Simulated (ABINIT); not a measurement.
# Completion of the band sum in GW: AlP (F-43m), part 2 of 2

Wanted: gap and time of AlP (F-43m) with truncated and completed band sums.

ABINIT 10.8.3; PBE and many-body steps on it, plane waves. Known limits of the many-body steps: not at the basis limit; coarse k mesh.

So far. Step 3 (Screening, 4×4×4 mesh, 174 bands, screening to 228.6 eV): Local fields lower ε∞ by 12 %. On a Γ-centred mesh this coarse the value itself is usually too large, while a short band sum pulls it down. Step 4 (174 bands): The gap on the mesh goes from 1.59 eV to 2.38 eV, a correction of +0.79 eV.

### 6. 19 bands

This step: G0W0 on PBE, plane waves, norm-conserving pseudopotentials.

The input, run.abi:

```
acell 3*1.0 Angstrom
rprim 
  -0.000000000000 2.736483713000 2.736483713000
  2.736483713000 -0.000000000000 2.736483713000
  2.736483713000 2.736483713000 -0.000000000000
ntypat 2
znucl 13 15
natom 2
typat 1 2
xred 
  0.000000000000 0.000000000000 0.000000000000
  0.750000000000 0.750000000000 0.750000000000
pp_dirpath "pseudos"
pseudos "Al.upf, P.upf"
ecut 18
ngkpt 4 4 4
nshiftk 1
shiftk 0 0 0
kptopt 1
chksymbreak 0
istwfk *1
occopt 1
irdwfk 1
optdriver 4
nband 19
gwcalctyp 0
ecutsigx 18
symsigma 1
nkptgw 2
kptgw 
  0.0000000000 0.0000000000 0.0000000000
  0.5000000000 0.5000000000 0.0000000000
bdgw 
  2 8
  3 6
ecuteps 8.4
irdscr 1
ppmodel 1
indata_prefix "in"
outdata_prefix "out"
tmpdata_prefix "tmp"
```

The run is started by

```console
$ OMP_NUM_THREADS=1 mpirun -n 8 abinit run.abi > log
```

What it wrote:

```text
.Version 10.8.3 of ABINIT. v10.8.2 released Aug 2026.

 Symmetries : space group F-4 3 m (#216); Bravais cF (face-center cubic)
[... echo of the input left out ...]
== DATASET  1 ==================================================================
-   mpi_nproc: 8, omp_nthreads: 1 (-1 if OMP is not activated)

--- !DatasetInfo
iteration_state: {dtset: 1, }
dimensions: {natom: 2, nkpt: 8, mband: 19, nsppol: 1, nspinor: 1, nspden: 1, mpw: 1036, }
cutoff_energies: {ecut:  18.0, pawecutdg:  -1.0, }
electrons: {nelect:   8.00000000E+00, charge:   0.00000000E+00, occopt:   1.00000000E+00, tsmear:   1.00000000E-02, }

 SIGMA: Calculation of the GW corrections

 Based on a program developped by R.W. Godby, V. Olevano, G. Onida, and L. Reining.
 Incorporated in ABINIT by V. Olevano, G.-M. Rignanese, and M. Torrent.
.Using double precision arithmetic ; gwpc =  8

[... cell and pseudopotentials left out ...]
--------------------------------------------------------------------------------

 ==== K-mesh for the wavefunctions ====
 Number of points in the irreducible wedge :     8
[... list of points left out ...]
 Together with 24 symmetry operations and time-reversal symmetry
 yields    64 points in the full Brillouin Zone.

 ==== Q-mesh for screening function ====
 Number of points in the irreducible wedge :     8
[... list of points left out ...]
 Together with 24 symmetry operations and time-reversal symmetry
 yields    64 points in the full Brillouin Zone.

 vcoul_init : cutoff-mode = AUXILIARY_FUNCTION
 q-points for optical limit:   1
     1)      0.000010    0.000020    0.000030
 setmesh: FFT mesh size selected  =    27x   27x   27
          total number of points  =        19683

 Number of electrons calculated from density =    8.0000; Expected =    8.0000
[...]
number of omega for Sigma on real axis              0
 max omega for Sigma on real axis  [eV]           0.00
 zcut for avoiding poles [eV]                     0.10

 EPSILON^-1 parameters (SCR file):
 dimension of the eps^-1 matrix on file            331
 dimension of the eps^-1 matrix used               331
 number of plane-waves for wavefunctions           965
 number of bands                                    19
 number of q-points in IBZ                           8
 number of frequencies                               2
 number of real frequencies                          1
 number of imag frequencies                          1

 matrix elements of self-energy operator (all in [eV])

 Perturbative Calculation

--- !SelfEnergy_ee
iteration_state: {dtset: 1, }
kpoint     : [   0.000,    0.000,    0.000, ]
spin       : 1
KS_gap     :    3.223
QP_gap     :    4.075
Delta_QP_KS:    0.852
data: !SigmaeeData |
     Band     E0 <VxcDFT>   SigX SigC(E0)      Z dSigC/dE  Sig(E)    E-E0       E
        2   3.774 -11.888 -14.159   2.225   0.774  -0.292 -11.923  -0.035   3.739
        3   3.774 -11.888 -14.159   2.225   0.774  -0.292 -11.923  -0.035   3.739
        4   3.774 -11.888 -14.159   2.225   0.774  -0.292 -11.923  -0.035   3.739
[...]
--- !SelfEnergy_ee
iteration_state: {dtset: 1, }
kpoint     : [   0.500,    0.500,    0.000, ]
spin       : 1
KS_gap     :    3.678
QP_gap     :    4.494
Delta_QP_KS:    0.816
data: !SigmaeeData |
     Band     E0 <VxcDFT>   SigX SigC(E0)      Z dSigC/dE  Sig(E)    E-E0       E
[...]
5   5.362  -8.245  -4.458  -3.102   0.801  -0.249  -7.696   0.549   5.911
        6   6.246  -8.972  -4.931  -3.089   0.798  -0.253  -8.211   0.761   7.007

== END DATASET(S) ==============================================================
================================================================================

 -outvars: echo values of variables after computation  --------
           etotal      0.0000000000E+00
            nband          19
             nkpt           8
          spgroup         216
 [... the other variables as echoed above ...]

 Calculation completed.
```

The job ended after 6 s (8 MPI ranks of Arm Neoverse N1, shared host; peak memory 0.96 GiB).

This step gave:

- G0W0 gap on the points computed: 2.172 eV
- starting gap on the mesh: 1.587 eV
- k of the valence top: 0, 0, 0
- k of the conduction bottom: 0.5, 0.5, 0
- Z at the valence top: 0.774
- Z at the conduction bottom: 0.801
- least direct G0W0 gap on the computed points: 4.076 eV

Against G0W0 in ABINIT (4×4×4 mesh, 174 bands, screening to 228.6 eV, Godby-Needs plasmon pole), the gap moves by −0.210 eV.

### 7. Screening, 4×4×4 mesh, 19 bands, screening to 228.6 eV

This step: RPA screening on PBE, plane waves, norm-conserving pseudopotentials.

Edit run.abi of step 6 so:

```diff
@@ -23,17 +23,10 @@
 irdwfk 1
-optdriver 4
+optdriver 3
 nband 19
-gwcalctyp 0
-ecutsigx 18
-symsigma 1
-nkptgw 2
-kptgw 
-  0.0000000000 0.0000000000 0.0000000000
-  0.5000000000 0.5000000000 0.0000000000
-bdgw 
-  2 8
-  3 6
 ecuteps 8.4
-irdscr 1
-ppmodel 1
+inclvkb 2
+awtr 1
+symchi 1
+gwcomp 1
+gwencomp 3
 indata_prefix "in"
```

What it wrote:

```text
.Version 10.8.3 of ABINIT. v10.8.2 released Aug 2026.

 Symmetries : space group F-4 3 m (#216); Bravais cF (face-center cubic)
[... echo of the input left out ...]
== DATASET  1 ==================================================================
-   mpi_nproc: 8, omp_nthreads: 1 (-1 if OMP is not activated)

--- !DatasetInfo
iteration_state: {dtset: 1, }
dimensions: {natom: 2, nkpt: 8, mband: 19, nsppol: 1, nspinor: 1, nspden: 1, mpw: 1036, }
cutoff_energies: {ecut:  18.0, pawecutdg:  -1.0, }
[...]
--------------------------------------------------------------------------------
[... chi0 elements left out ...]
 For q-point:  0.000010 0.000020 0.000030
  dielectric constant =  10.7165
  dielectric constant without local fields =  12.2170

  Average fulfillment of the sum rule on Im[epsilon] for q-point    1 :    169.42  [%]
[... wings left out ...]
  q-point number  2        q = ( 0.250000, 0.000000, 0.000000) [r.l.u.]
--------------------------------------------------------------------------------
[... chi0 elements left out ...]
  Average fulfillment of the sum rule on Im[epsilon] for q-point    2 :    123.25  [%]

 [... 6 further q-points ...]
```

Wall time 13 s (8 MPI ranks); peak memory 0.65 GiB; 1.8 min of CPU time.

Numbers from this step:

| Quantity | Value |
| --- | --- |
| ε∞ with local fields, on this mesh, along the program's q direction | 10.72 |
| the same without local fields | 12.22 |
| plasma frequency | 16.41 eV |
| plane waves in the screening matrix | 331 |

### 8. 19 bands, completed

This step: G0W0 on PBE, plane waves, norm-conserving pseudopotentials.

Edit run.abi of step 7 so:

```diff
@@ -23,8 +23,17 @@
 irdwfk 1
-optdriver 3
+optdriver 4
 nband 19
+gwcalctyp 0
+ecutsigx 18
+symsigma 1
+nkptgw 2
+kptgw 
+  0.0000000000 0.0000000000 0.0000000000
+  0.5000000000 0.5000000000 0.0000000000
+bdgw 
+  2 8
+  3 6
 ecuteps 8.4
-inclvkb 2
-awtr 1
-symchi 1
+irdscr 1
+ppmodel 1
 gwcomp 1
```

What it wrote:

```text
.Version 10.8.3 of ABINIT. v10.8.2 released Aug 2026.

 Symmetries : space group F-4 3 m (#216); Bravais cF (face-center cubic)
[... echo of the input left out ...]
== DATASET  1 ==================================================================
-   mpi_nproc: 8, omp_nthreads: 1 (-1 if OMP is not activated)

--- !DatasetInfo
iteration_state: {dtset: 1, }
dimensions: {natom: 2, nkpt: 8, mband: 19, nsppol: 1, nspinor: 1, nspden: 1, mpw: 1036, }
cutoff_energies: {ecut:  18.0, pawecutdg:  -1.0, }
[...]
Band     E0 <VxcDFT>   SigX SigC(E0)      Z dSigC/dE  Sig(E)    E-E0       E
[...]
5   5.362  -8.245  -4.458  -3.437   0.801  -0.249  -7.965   0.280   5.642
        6   6.246  -8.972  -4.931  -3.484   0.798  -0.254  -8.527   0.445   6.691

== END DATASET(S) ==============================================================
================================================================================

 -outvars: echo values of variables after computation  --------
           etotal      0.0000000000E+00
            nband          19
             nkpt           8
          spgroup         216
 [... the other variables as echoed above ...]

 Calculation completed.
```

Elapsed: 6.3 s, on 8 MPI ranks; peak memory 0.99 GiB; 50 s of CPU time.

This step gave:

```
G0W0 gap on the points computed              : 2.331 eV
starting gap on the mesh                     : 1.587 eV
k of the valence top                         : 0, 0, 0
k of the conduction bottom                   : 0.5, 0.5, 0
least direct G0W0 gap on the computed points : 4.127 eV
```

Against G0W0 in ABINIT (4×4×4 mesh, 174 bands, screening to 228.6 eV, Godby-Needs plasmon pole), the gap moves by −0.051 eV.

### 9. Screening, 4×4×4 mesh, 64 bands, screening to 228.6 eV

This step: RPA screening on PBE, plane waves, norm-conserving pseudopotentials.

Edit run.abi of step 8 so:

```diff
@@ -23,19 +23,8 @@
 irdwfk 1
-optdriver 4
-nband 19
-gwcalctyp 0
-ecutsigx 18
-symsigma 1
-nkptgw 2
-kptgw 
-  0.0000000000 0.0000000000 0.0000000000
-  0.5000000000 0.5000000000 0.0000000000
-bdgw 
-  2 8
-  3 6
+optdriver 3
+nband 64
 ecuteps 8.4
-irdscr 1
-ppmodel 1
-gwcomp 1
-gwencomp 3
+inclvkb 2
+awtr 1
+symchi 1
 indata_prefix "in"
```

What it wrote:

```text
.Version 10.8.3 of ABINIT. v10.8.2 released Aug 2026.

 Symmetries : space group F-4 3 m (#216); Bravais cF (face-center cubic)
[... echo of the input left out ...]
== DATASET  1 ==================================================================
-   mpi_nproc: 8, omp_nthreads: 1 (-1 if OMP is not activated)

--- !DatasetInfo
iteration_state: {dtset: 1, }
dimensions: {natom: 2, nkpt: 8, mband: 64, nsppol: 1, nspinor: 1, nspden: 1, mpw: 1036, }
cutoff_energies: {ecut:  18.0, pawecutdg:  -1.0, }
[...]
--------------------------------------------------------------------------------
[... chi0 elements left out ...]
 For q-point:  0.000010 0.000020 0.000030
  dielectric constant =  10.7297
  dielectric constant without local fields =  12.2230

  Average fulfillment of the sum rule on Im[epsilon] for q-point    1 :     80.86  [%]
[... wings left out ...]
  q-point number  2        q = ( 0.250000, 0.000000, 0.000000) [r.l.u.]
--------------------------------------------------------------------------------
[... chi0 elements left out ...]
  Average fulfillment of the sum rule on Im[epsilon] for q-point    2 :     88.12  [%]

 [... 6 further q-points ...]
```

Elapsed: 9.3 s, on 8 MPI ranks; peak memory 0.69 GiB.

This step gave:

```yaml
eps_infinity_with_local_fields_on_this_mesh_along_the_program_s_q_direction: 10.73
the_same_without_local_fields: 12.22
plasma_frequency: 16.41 eV
plane_waves_in_the_screening_matrix: 331
```

### 10. 64 bands

This step: G0W0 on PBE, plane waves, norm-conserving pseudopotentials.

Edit run.abi of step 9 so:

```diff
@@ -23,8 +23,17 @@
 irdwfk 1
-optdriver 3
+optdriver 4
 nband 64
+gwcalctyp 0
+ecutsigx 18
+symsigma 1
+nkptgw 2
+kptgw 
+  0.0000000000 0.0000000000 0.0000000000
+  0.5000000000 0.5000000000 0.0000000000
+bdgw 
+  2 8
+  3 6
 ecuteps 8.4
-inclvkb 2
-awtr 1
-symchi 1
+irdscr 1
+ppmodel 1
 indata_prefix "in"
```

What it wrote:

```text
.Version 10.8.3 of ABINIT. v10.8.2 released Aug 2026.

 Symmetries : space group F-4 3 m (#216); Bravais cF (face-center cubic)
[... echo of the input left out ...]
== DATASET  1 ==================================================================
-   mpi_nproc: 8, omp_nthreads: 1 (-1 if OMP is not activated)

--- !DatasetInfo
iteration_state: {dtset: 1, }
dimensions: {natom: 2, nkpt: 8, mband: 64, nsppol: 1, nspinor: 1, nspden: 1, mpw: 1036, }
cutoff_energies: {ecut:  18.0, pawecutdg:  -1.0, }
[...]
Band     E0 <VxcDFT>   SigX SigC(E0)      Z dSigC/dE  Sig(E)    E-E0       E
[...]
5   5.362  -8.245  -4.458  -3.622   0.795  -0.258  -8.114   0.131   5.493
        6   6.246  -8.972  -4.931  -3.689   0.791  -0.265  -8.694   0.279   6.525

== END DATASET(S) ==============================================================
================================================================================

 -outvars: echo values of variables after computation  --------
           etotal      0.0000000000E+00
            nband          64
             nkpt           8
          spgroup         216
 [... the other variables as echoed above ...]

 Calculation completed.
```

Run time: 11 s. Hardware: 8 MPI ranks; peak memory 1.1 GiB; 86 s of CPU time.

Numbers from this step:

```yaml
g0w0_gap_on_the_points_computed: 2.296 eV
starting_gap_on_the_mesh: 1.587 eV
k_of_the_valence_top: 0, 0, 0
k_of_the_conduction_bottom: 0.5, 0.5, 0
least_direct_g0w0_gap_on_the_computed_points: 4.084 eV
```

Against G0W0 in ABINIT (4×4×4 mesh, 174 bands, screening to 228.6 eV, Godby-Needs plasmon pole), the gap moves by −0.086 eV.

### 11. Screening, 4×4×4 mesh, 64 bands, screening to 228.6 eV

This step: RPA screening on PBE, plane waves, norm-conserving pseudopotentials.

Edit run.abi of step 10 so:

```diff
@@ -23,17 +23,10 @@
 irdwfk 1
-optdriver 4
+optdriver 3
 nband 64
-gwcalctyp 0
-ecutsigx 18
-symsigma 1
-nkptgw 2
-kptgw 
-  0.0000000000 0.0000000000 0.0000000000
-  0.5000000000 0.5000000000 0.0000000000
-bdgw 
-  2 8
-  3 6
 ecuteps 8.4
-irdscr 1
-ppmodel 1
+inclvkb 2
+awtr 1
+symchi 1
+gwcomp 1
+gwencomp 3
 indata_prefix "in"
```

What it wrote:

```text
.Version 10.8.3 of ABINIT. v10.8.2 released Aug 2026.

 Symmetries : space group F-4 3 m (#216); Bravais cF (face-center cubic)
[... echo of the input left out ...]
== DATASET  1 ==================================================================
-   mpi_nproc: 8, omp_nthreads: 1 (-1 if OMP is not activated)

--- !DatasetInfo
iteration_state: {dtset: 1, }
dimensions: {natom: 2, nkpt: 8, mband: 64, nsppol: 1, nspinor: 1, nspden: 1, mpw: 1036, }
cutoff_energies: {ecut:  18.0, pawecutdg:  -1.0, }
[...]
--------------------------------------------------------------------------------
[... chi0 elements left out ...]
 For q-point:  0.000010 0.000020 0.000030
  dielectric constant =  10.7333
  dielectric constant without local fields =  12.2230

  Average fulfillment of the sum rule on Im[epsilon] for q-point    1 :    104.77  [%]
[... wings left out ...]
  q-point number  2        q = ( 0.250000, 0.000000, 0.000000) [r.l.u.]
--------------------------------------------------------------------------------
[... chi0 elements left out ...]
  Average fulfillment of the sum rule on Im[epsilon] for q-point    2 :     99.50  [%]

 [... 6 further q-points ...]
```

Run time: 15 s. Hardware: 8 MPI ranks; peak memory 0.74 GiB.

Numbers from this step:

- ε∞ with local fields, on this mesh, along the program's q direction: 10.73
- the same without local fields: 12.22
- plasma frequency: 16.41 eV
- plane waves in the screening matrix: 331

### 12. 64 bands, completed

This step: G0W0 on PBE, plane waves, norm-conserving pseudopotentials.

Edit run.abi of step 11 so:

```diff
@@ -23,8 +23,17 @@
 irdwfk 1
-optdriver 3
+optdriver 4
 nband 64
+gwcalctyp 0
+ecutsigx 18
+symsigma 1
+nkptgw 2
+kptgw 
+  0.0000000000 0.0000000000 0.0000000000
+  0.5000000000 0.5000000000 0.0000000000
+bdgw 
+  2 8
+  3 6
 ecuteps 8.4
-inclvkb 2
-awtr 1
-symchi 1
+irdscr 1
+ppmodel 1
 gwcomp 1
```

What it wrote:

```text
.Version 10.8.3 of ABINIT. v10.8.2 released Aug 2026.

 Symmetries : space group F-4 3 m (#216); Bravais cF (face-center cubic)
[... echo of the input left out ...]
== DATASET  1 ==================================================================
-   mpi_nproc: 8, omp_nthreads: 1 (-1 if OMP is not activated)

--- !DatasetInfo
iteration_state: {dtset: 1, }
dimensions: {natom: 2, nkpt: 8, mband: 64, nsppol: 1, nspinor: 1, nspden: 1, mpw: 1036, }
cutoff_energies: {ecut:  18.0, pawecutdg:  -1.0, }
[...]
Band     E0 <VxcDFT>   SigX SigC(E0)      Z dSigC/dE  Sig(E)    E-E0       E
[...]
5   5.362  -8.245  -4.458  -3.742   0.795  -0.258  -8.209   0.036   5.398
        6   6.246  -8.972  -4.931  -3.836   0.790  -0.265  -8.810   0.162   6.409

== END DATASET(S) ==============================================================
================================================================================

 -outvars: echo values of variables after computation  --------
           etotal      0.0000000000E+00
            nband          64
             nkpt           8
          spgroup         216
 [... the other variables as echoed above ...]

 Calculation completed.
```

Run time: 12 s. Hardware: 8 MPI ranks; peak memory 1.1 GiB; 92 s of CPU time.

This step gave:

| Item | Value |
| --- | --- |
| G0W0 gap on the points computed | 2.378 eV |
| starting gap on the mesh | 1.587 eV |
| k of the valence top | 0, 0, 0 |
| k of the conduction bottom | 0.5, 0.5, 0 |
| least direct G0W0 gap on the computed points | 4.115 eV |

Against G0W0 in ABINIT (4×4×4 mesh, 174 bands, screening to 228.6 eV, Godby-Needs plasmon pole), the gap moves by −0.004 eV.

### 13. The runs together

Times are wall times on 8 MPI ranks of Arm Neoverse N1, shared host, good to a factor of about two. A run's time includes the screening step that it read.

```tsv
run	mesh	bands	screening cutoff (eV)	DFT gap (eV)	gap on the mesh (eV)	direct (eV)	ε∞ used	time
174 bands	4×4×4	174	228.6	1.587	2.382	4.122	10.73	42 s
19 bands	4×4×4	19	228.6	1.587	2.172	4.076	10.68	11 s
19 bands, completed	4×4×4	19	228.6	1.587	2.331	4.127	10.72	20 s
64 bands	4×4×4	64	228.6	1.587	2.296	4.084	10.73	20 s
64 bands, completed	4×4×4	64	228.6	1.587	2.378	4.115	10.73	26 s
```

### 14. Summary of results

```yaml
174_bands: 2.382 eV
19_bands: 2.172 eV
19_bands_completed: 2.331 eV
64_bands: 2.296 eV
64_bands_completed: 2.378 eV
```

What this shows: 19 bands: −0.210 eV against 174 bands. 19 bands, completed: −0.051 eV against 174 bands. 64 bands: −0.086 eV against 174 bands. 64 bands, completed: −0.004 eV against 174 bands. The row with most bands is itself short of the limit, so it is no exact reference, and agreement of a truncated run with it can be a cancellation between the edges. In the G0W0 runs levels were corrected at 2 k points alone, so a gap called «on the mesh» is the least over those, and an edge elsewhere would be missed. The 4×4×4 mesh is coarse for this cell, which bears on the long-range parts of exchange and screening.

[Paths, hosts, dates, memory and timing lines, banners, echoed tables and standing remarks are left out of the program output.]

[Logs are printed without paths, hosts, clocks, repeated set-up lines and the standing remarks that a program may print on its own settings, such as how far it seeks lower states.]

[Runs of the session that timed out or met a known fault of the program may be left out.]

[Hosts, paths, dates, database ids (printed as entryN), source tags and the programs' standing remarks are cut or masked in the printed files.]

[G0W0 gaps are taken among the corrected bands and points alone; a level outside them can change the order at an edge.]

[Where the unnamed code stands beside ABINIT at settings called matched, ABINIT's density can come from a denser mesh and the files from another edition; pairs whose starting gaps differed by over 0.03 eV were left out, so agreement reads better than it is.]
